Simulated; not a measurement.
**Sensitivity of the G0W0 gap of KCl (Sylvite)**

Aim: change settings of a G0W0 run on KCl (Sylvite) and see what moves.

Main program and level: unnamed code; G0W0 on PBE, plane waves, PAW.

### 1. The structure

The structure is cubic, space group Fm-3m (No. 225). The conventional cell has a = 6.293 Å, b = 6.293 Å, c = 6.293 Å, α = 90.00°, β = 90.00°, γ = 90.00°. Nearest to K lie 6 Cl at 3.15 Å. Nearest to Cl lie 6 K at 3.15 Å. Farther neighbours and most contacts between anions are not listed.

The cell and positions come from the Crystallography Open Database and are kept as given unless a step says otherwise. The default PAW set here is soft_2. Its files were made with PBE.

### 2. The base run: 4×4×4 mesh, 185 empty bands, screening to 120 eV

G0W0 replaces the xc potential by the self-energy, built once from these orbitals. Only a window of levels is corrected, while the sums run over the empty bands that the input names.

The input, input.yaml:

```yaml
crystal:
  lattice:
    - [0.0, 3.14647, 3.14647]
    - [3.14647, 0.0, 3.14647]
    - [3.14647, 3.14647, 0.0]
  atoms:
    - { symbol: K, position: [0.0, 0.0, 0.0] }
    - { symbol: Cl, position: [0.5, 0.5, 0.5] }
kpoints:
  mp_grid: { grid: [4, 4, 4] }
hamiltonian:
  xc: pbe
scf:
  occupations: { method: fixed }
gw:
  n_empty_bands: 185
  ecut_chi: 120
  qp_bands: [v2, c2]
  qp_kpoints: band_edges
  screening: { model: contour_deformation }
```

The run is started by

```sh
$ dft run input.yaml --threads 3 --pin off --max-ram 92160MiB --backend cuda --events-out ev --progress --plain --runs-dir out --devices 1 --max-vram 13GiB
```

Numbers of over 12 decimals in the logs are rounded to 6 here.

Log:

```text
GPUs: using 1 of 1 available (devices: 1).
Engine: dft, x86_64-unknown-linux-gnu
Pseudopotentials: kind: paw
Pseudopotential: K, paw, valence charge 9, recommended cutoff 420 eV (normal), K.paw
Pseudopotential: Cl, paw, valence charge 7, recommended cutoff 420 eV (normal), Cl.paw
Functional definition: PBE
  parameter kappa = 0.804
  parameter beta = 0.066725
  exchange = pbe_x(kappa = kappa, mu = beta*pi^2/3)
  correlation = pbe_c(beta = beta)
device memory: the entry about to start is reckoned to put 0.8 GiB on a device that reports 58.2 GiB free (of which the cap on the GPU budget leaves the run 13.0 GiB)
GPU FFT provider: cuFFT
GPU libraries: cuBLAS 13.8.2, cuFFT 12.4.0, cuSOLVER 12.3.4
Crystal: 2 atoms, lattice volume = 62.302 Å³
Basis set: ecut = 420 eV, 1243 PW (Γ)
Bands: 12, of which v1, the nominal top of the filled ones, is band 8 counted from 1 (7 counted from 0)
Symmetry: 48 space group operations
Space group: Fm-3m (ITA 225), of the structure as read, at distance tolerance 4.0e-5 Å
k-points: 8 of 64
Non-local potential: K, projectors of the file, l = 0: 3, l = 1: 2, l = 2: 2
Non-local potential: Cl, projectors of the file, l = 0: 2, l = 1: 2, l = 2: 2
PAW form: soft (Blöchl's): semilocal exchange-correlation on the pseudo side does not see the compensation charge
PAW one-centre angular grid: K, 110 points (default); XC on 64 Gauss nodes
PAW one-centre angular grid: Cl, 110 points (default); XC on 64 Gauss nodes
Initial density: superposition of atomic densities (neutral atoms: chi_scale 0, normalization atom), corrected by the library's trained network
Initial wavefunctions: pseudopotential atomic-orbital guess
GPU buffer pool allocated for 27000 grid points (all kernels)
GPU transforms: local potential and band sums: pruned to the plane-wave sphere, on 30×30×30
Functional: x = pbe(κ = 0.804, μ = 0.219515), c = pbe(β = 0.066725)
SCF iter   1: F=—  HF=-2621.220130 eV  |F-HF|=—  |Δ(HF+E_count)|=         —  Δρ=2.11e-4  dr2=1.54e-5  ethr=1.77e-3  ⟨swp⟩=4.4  Hψ=520  notcnv=0  defer=12
preconditioner: auto → none  [insulator: Δε(μ)=5.182 eV  Ē_g=15.281 eV  n_scr=14 (ndim 8)  ℏωp=17.6 eV  f_vac=0.081  ε∞_Penn≈2.3]
SCF iter   2: F=—  HF=-2621.219890 eV  |F-HF|=—  |Δ(HF+E_count)|=   2.40e-4  Δρ=2.71e-4  dr2=6.80e-5  ethr=9.63e-8  ⟨swp⟩=3.4  Hψ=295  notcnv=0  defer=13
SCF iter   3: F=—  HF=-2621.219875 eV  |F-HF|=—  |Δ(HF+E_count)|=   1.44e-5  Δρ=1.55e-4  dr2=2.10e-5  ethr=9.63e-8  ⟨swp⟩=2.0  Hψ=128  notcnv=0  defer=13
SCF iter   4: F=—  HF=-2621.219873 eV  |F-HF|=—  |Δ(HF+E_count)|=   2.09e-6  Δρ=5.52e-5  dr2=2.56e-6  ethr=9.63e-8  ⟨swp⟩=2.0  Hψ=152  notcnv=0  defer=14
SCF iter   5: F=—  HF=-2621.219872 eV  |F-HF|=—  |Δ(HF+E_count)|=   6.82e-7  Δρ=2.19e-5  dr2=3.97e-7  ethr=1.60e-8  ⟨swp⟩=2.0  Hψ=117  notcnv=0  defer=14
[...]
G₀W₀ screening: q 1/8
[... further progress lines ...]
device memory: the entry about to start is reckoned to put 0.3 GiB on a device that reports 57.0 GiB free (of which the cap on the GPU budget leaves the run 13.0 GiB)
NSCF: frozen V_eff on 1 k-points
SCF converged after 6 iterations
Free energy (F): -2621.219872 eV
Harris-Foulkes:  -2621.219872 eV  (|F-HF|=3.07e-8)
Internal energy: -2621.219872 eV  (E = F + TS)
E sigma→0 (E₀):  -2621.219872 eV
Fermi energy:    0.853681 eV
--- Per-component energies (eV) ---
  E_band       = -131.537324
  E_kinetic    = 416.295583
  E_local      = -835.243276  (includes V_loc(G=0)·N_el)
  E_nonlocal   = 41.058505
  E_hartree    = 280.134008
  E_xc         = -243.261756
  E_vxc        = -288.141458  (∫ρ·V_xc dr)
  E_paw        = -1441.182376  (= ΣΔE_a)
  E_vpaw       = -25.772280  (= ΣTr[D̂ρ^β])
  E_aug_tail   = 0.000085  (compensation charges beyond the density's cutoff)
  E_ewald      = -839.020646
  E_smearing   = -0.000000  (= −TS)
  E_closure    = 0.000000  (closes the sum)
  Σ components = -2621.219872   (vs F -2621.219872, Δ=0.00e0)
--- Band table (eV; the first three rows and the last of 8) ---
  k-point 0: bands = [... 4 lower, -9.7997, 0.8537, 0.8537, 0.8537, 6.0426, 9.2168, 9.2168, 9.2168]
  k-point 1: bands = [... 4 lower, -9.6738, 0.2677, 0.6853, 0.6853, 7.2988, 9.0094, 9.9621, 9.9621]
  k-point 2: bands = [... 4 lower, -9.5596, -0.1989, 0.5285, 0.5285, 8.4347, 9.4560, 11.3516, 11.3516]
  k-point 7: bands = [... 4 lower, -9.7107, 0.3673, 0.3817, 0.3817, 8.8818, 8.8818, 10.2917, 10.7063]
--- G₀W₀: contour deformation, 6 samples at zero and on the imaginary axis and 2 off it, 64 q-points, 185 empty bands' worth ---
  eigenvalues of the whole cell's RPA ε∞ on this k-mesh (on a slab, of 1 + 4πα/V) = 2.1737, 2.1737, 2.1737; static W/v taken at q = 0 is 0.460044
  bands read: the sum over 193 bands ends inside a degenerate multiplet in 3 slots, whose members it reads at an even weight; the widest, k=0: bands 192 to 194 (counted from 1) at 2/3 each
  gw.qp_kpoints: band_edges: 8 of 8 stored k-points solved, in 1 pass; an edge of the gap read off the rows below is read off those points alone
    ik  band        ε_KS         Σx   Σc(E_QP)       V_xc       Z   E_QP_lin       E_QP  E_QP is
     0     7      0.8537   -20.8086     2.4583   -16.3627  0.8008    -1.1828    -1.1340  root
     0     8      0.8537   -20.8086     2.4583   -16.3627  0.8008    -1.1828    -1.1340  root
     0     9      6.0426    -4.2173    -3.0044    -7.9235  0.8683     6.7479     6.7444  root
     0    10      9.2168    -4.2390    -3.3558    -9.1828  0.8604    10.8274    10.8047  root
     1     7      0.6853   -20.4939     2.4760   -16.0092  0.8003    -1.3747    -1.3233  root
     1     8      0.6853   -20.4939     2.4760   -16.0092  0.8003    -1.3747    -1.3233  root
     1     9      7.2988    -4.8886    -3.0689    -8.7549  0.8608     8.1011     8.0962  root
     1    10      9.0094    -4.2258    -3.2648    -8.8044  0.8579    10.3390    10.3231  root
[...]
7     7      0.3817   -20.1252     2.5203   -15.5257  0.8009    -1.7552    -1.6976  root
     7     8      0.3817   -20.1252     2.5203   -15.5257  0.8009    -1.7552    -1.6976  root
     7     9      8.8818    -4.2775    -3.2159    -8.6986  0.8568    10.1004    10.0870  root
     7    10      8.8818    -4.2775    -3.2159    -8.6986  0.8568    10.1004    10.0870  root
```

The job ended after 12 s (1 × NVIDIA H100 80GB HBM3 (shared by 6 runs) with 3 threads of AMD EPYC 7R13 (Zen 3), shared host; peak memory 1.1 GiB; 6 s of CPU time).

Numbers from this step:

```
bands summed                                 : 193
RPA ε∞ on this mesh (eigenvalues)            : 2.174, 2.174, 2.174
plane waves in the screening matrix          : 169
q-points in the mesh                         : 64
G0W0 gap on the mesh                         : 7.878 eV
k of the valence top                         : 0, 0, 0
k of the conduction bottom                   : 0, 0, 0
starting gap on the mesh                     : 5.189 eV
Z at the valence top                         : 0.8008
Z at the conduction bottom                   : 0.8683
least direct G0W0 gap on the computed points : 7.878 eV
```

The gap on the mesh goes from 5.19 eV to 7.88 eV, a correction of +2.69 eV. Between the two edge states, bare exchange in place of the xc potential would open the gap by 8.15 eV, and correlation takes back 5.46 eV.

### 3. Variant: accuracy level

input.yaml: that of step 2 with these lines changed.

```diff
@@ -15,4 +15,4 @@
 gw:
-  n_empty_bands: 185
-  ecut_chi: 120
+  n_empty_bands: 141
+  ecut_chi: 100
   qp_bands: [v2, c2]
@@ -20 +20,2 @@
   screening: { model: contour_deformation }
+accuracy: high
```

Log:

```text
GPUs: using 1 of 1 available (devices: 1).
[...]
GPU FFT provider: cuFFT
GPU libraries: cuBLAS 13.8.2, cuFFT 12.4.0, cuSOLVER 12.3.4
Crystal: 2 atoms, lattice volume = 62.302 Å³
Basis set: ecut = 420 eV, 1243 PW (Γ)
Bands: 12, of which v1, the nominal top of the filled ones, is band 8 counted from 1 (7 counted from 0)
[... 1 set-up line as in the run before ...]
[...]
k-points: 8 of 64
[...]
GPU buffer pool allocated for 46656 grid points (all kernels)
[...]
SCF iter   1: F=—  HF=-2621.220135 eV  |F-HF|=—  |Δ(HF+E_count)|=         —  Δρ=2.11e-4  dr2=1.53e-5  ethr=1.77e-3  ⟨swp⟩=4.4  Hψ=520  notcnv=0  defer=12
[...]
SCF iter   6: F=-2621.219877 eV  HF=-2621.219877 eV  |F-HF|=1.72e-8  |Δ(HF+E_count)|=   1.49e-7  Δρ=5.17e-6  dr2=2.14e-8  ethr=6.25e-10  ⟨swp⟩=4.5  Hψ=444  notcnv=0
SCF 1 converged in 6 iterations: F = -2621.219877 eV  dr2 = 2.14e-8
[...]
NSCF: frozen V_eff on 8 k-points
[...]
G₀W₀ screening: q 1/8
[... further progress lines ...]
[...]
SCF converged after 6 iterations
Free energy (F): -2621.219877 eV
[...]
Internal energy: -2621.219877 eV  (E = F + TS)
E sigma→0 (E₀):  -2621.219877 eV
Fermi energy:    0.853708 eV
[...]
--- Band table (eV; the first three rows and the last of 8) ---
  k-point 0: bands = [... 4 lower, -9.7996, 0.8537, 0.8537, 0.8537, 6.0426, 9.2168, 9.2168, 9.2168]
  k-point 1: bands = [... 4 lower, -9.6738, 0.2677, 0.6854, 0.6854, 7.2988, 9.0094, 9.9621, 9.9621]
  k-point 2: bands = [... 4 lower, -9.5596, -0.1989, 0.5285, 0.5285, 8.4347, 9.4560, 11.3516, 11.3516]
  k-point 7: bands = [... 4 lower, -9.7106, 0.3673, 0.3817, 0.3817, 8.8818, 8.8818, 10.2917, 10.7063]
[...]
0     7      0.8537   -20.8086     2.5369   -16.3627  0.8021    -1.0998    -1.0553  root
     0     8      0.8537   -20.8086     2.5369   -16.3627  0.8021    -1.0998    -1.0553  root
     0     9      6.0426    -4.2174    -2.9838    -7.9235  0.8686     6.7686     6.7650  root
     0    10      9.2168    -4.2390    -3.3195    -9.1827  0.8608    10.8648    10.8409  root
     1     7      0.6854   -20.4938     2.5516   -16.0092  0.8015    -1.2947    -1.2476  root
     1     8      0.6854   -20.4938     2.5516   -16.0092  0.8015    -1.2947    -1.2476  root
     1     9      7.2988    -4.8886    -3.0400    -8.7549  0.8613     8.1304     8.1250  root
     1    10      9.0094    -4.2258    -3.2302    -8.8043  0.8582    10.3746    10.3578  root
[...]
7     7      0.3817   -20.1252     2.5911   -15.5257  0.8021    -1.6800    -1.6267  root
     7     8      0.3817   -20.1252     2.5911   -15.5257  0.8021    -1.6800    -1.6267  root
     7     9      8.8818    -4.2775    -3.1813    -8.6986  0.8571    10.1359    10.1216  root
     7    10      8.8818    -4.2775    -3.1813    -8.6986  0.8571    10.1359    10.1216  root
```

Run time: 9.7 s. Hardware: 1 × NVIDIA H100 80GB HBM3 (shared by 6 runs) with 3 threads; peak memory 1 GiB; 5.3 s of CPU time.

The G0W0 gap on the mesh is 7.820 eV.

Against the base:

```
              setting  base  variant
          empty bands   185      141
screening cutoff (eV)   120      100
             accuracy     -     high
```

```
                                    quantity  variant   base
                    starting gap on the mesh    5.189  5.189
                        G0W0 gap on the mesh    7.820  7.878
least direct G0W0 gap on the computed points    7.820  7.878
                        Z at the valence top    0.802  0.801
                  Z at the conduction bottom    0.869  0.868
```

### 4. Variant: larger pair-density box

input.yaml: that of step 3 with these lines changed.

```diff
@@ -20,2 +20,2 @@
   screening: { model: contour_deformation }
-accuracy: high
+  ecutfock_ratio: 2
```

Log:

```text
GPUs: using 1 of 1 available (devices: 1).
[...]
GPU FFT provider: cuFFT
GPU libraries: cuBLAS 13.8.2, cuFFT 12.4.0, cuSOLVER 12.3.4
Crystal: 2 atoms, lattice volume = 62.302 Å³
Basis set: ecut = 420 eV, 1243 PW (Γ)
Bands: 12, of which v1, the nominal top of the filled ones, is band 8 counted from 1 (7 counted from 0)
[... 1 set-up line as in the run before ...]
[...]
k-points: 8 of 64
[...]
GPU buffer pool allocated for 27000 grid points (all kernels)
[...]
SCF iter   1: F=—  HF=-2621.220130 eV  |F-HF|=—  |Δ(HF+E_count)|=         —  Δρ=2.11e-4  dr2=1.54e-5  ethr=1.77e-3  ⟨swp⟩=4.4  Hψ=520  notcnv=0  defer=12
[...]
SCF iter   6: F=-2621.219872 eV  HF=-2621.219872 eV  |F-HF|=3.07e-8  |Δ(HF+E_count)|=   1.20e-7  Δρ=6.80e-6  dr2=3.83e-8  ethr=6.25e-10  ⟨swp⟩=4.4  Hψ=435  notcnv=0
SCF 1 converged in 6 iterations: F = -2621.219872 eV  dr2 = 3.83e-8
[...]
G₀W₀ screening: q 1/8
[... further progress lines ...]
[...]
SCF converged after 6 iterations
Free energy (F): -2621.219872 eV
[...]
Internal energy: -2621.219872 eV  (E = F + TS)
E sigma→0 (E₀):  -2621.219872 eV
Fermi energy:    0.853681 eV
[...]
--- Band table (eV; the first three rows and the last of 8) ---
  k-point 0: bands = [... 4 lower, -9.7997, 0.8537, 0.8537, 0.8537, 6.0426, 9.2168, 9.2168, 9.2168]
  k-point 1: bands = [... 4 lower, -9.6738, 0.2677, 0.6853, 0.6853, 7.2988, 9.0094, 9.9621, 9.9621]
  k-point 2: bands = [... 4 lower, -9.5596, -0.1989, 0.5285, 0.5285, 8.4347, 9.4560, 11.3516, 11.3516]
  k-point 7: bands = [... 4 lower, -9.7107, 0.3673, 0.3817, 0.3817, 8.8818, 8.8818, 10.2917, 10.7063]
[...]
0     7      0.8537   -20.8086     2.5371   -16.3627  0.8021    -1.0998    -1.0551  root
     0     8      0.8537   -20.8086     2.5371   -16.3627  0.8021    -1.0998    -1.0551  root
     0     9      6.0426    -4.2173    -2.9838    -7.9235  0.8686     6.7687     6.7650  root
     0    10      9.2168    -4.2390    -3.3194    -9.1828  0.8608    10.8649    10.8411  root
     1     7      0.6853   -20.4939     2.5518   -16.0092  0.8016    -1.2947    -1.2475  root
     1     8      0.6853   -20.4939     2.5518   -16.0092  0.8016    -1.2947    -1.2475  root
     1     9      7.2988    -4.8886    -3.0399    -8.7549  0.8613     8.1304     8.1251  root
     1    10      9.0094    -4.2258    -3.2300    -8.8044  0.8582    10.3747    10.3579  root
[...]
7     7      0.3817   -20.1252     2.5914   -15.5257  0.8021    -1.6800    -1.6265  root
     7     8      0.3817   -20.1252     2.5914   -15.5257  0.8021    -1.6800    -1.6265  root
     7     9      8.8818    -4.2775    -3.1812    -8.6986  0.8571    10.1360    10.1218  root
     7    10      8.8818    -4.2775    -3.1812    -8.6986  0.8571    10.1360    10.1218  root
```

It took 5.5 s on 1 × NVIDIA H100 80GB HBM3 (shared by 6 runs) with 3 threads; peak memory 1 GiB; 5.6 s of CPU time.

The G0W0 gap on the mesh is 7.820 eV.

Against the base:

```
              setting  base  variant
          empty bands   185      141
screening cutoff (eV)   120      100
       ecutfock ratio     -        2
```

```
                                    quantity  variant   base
                    starting gap on the mesh    5.189  5.189
                        G0W0 gap on the mesh    7.820  7.878
least direct G0W0 gap on the computed points    7.820  7.878
                        Z at the valence top    0.802  0.801
                  Z at the conduction bottom    0.869  0.868
```

### 5. What came out

```
base                    : 7.88 eV, 12 s
accuracy level          : 7.82 eV, 9.7 s
larger pair-density box : 7.82 eV, 5.5 s
```

In words: Accuracy level: the gap moves by −0.06 eV. The variant differs from the base in empty bands, screening cutoff and accuracy together, so the change can't be laid to one of them. Larger pair-density box: the gap moves by −0.06 eV and the time by a factor of 0.47. The variant differs from the base in empty bands, screening cutoff and ecutfock ratio together, so the change can't be laid to one of them. All runs here use a coarse mesh and modest cutoffs; they test settings and are not final values.

[Paths, hosts, dates, memory and timing lines, banners, echoed tables and standing remarks are left out of the program output.]

[Logs are printed without paths, hosts, clocks, repeated set-up lines and the standing remarks that a program may print on its own settings, such as how far it seeks lower states.]

[Runs of the session that timed out or met a known fault of the program may be left out.]

[Cells called generated may have been cut or substituted from an entry of the Crystallography Open Database or the Materials Project.]

[Hosts, paths, dates, database ids (printed as entryN), source tags and the programs' standing remarks are cut or masked in the printed files.]
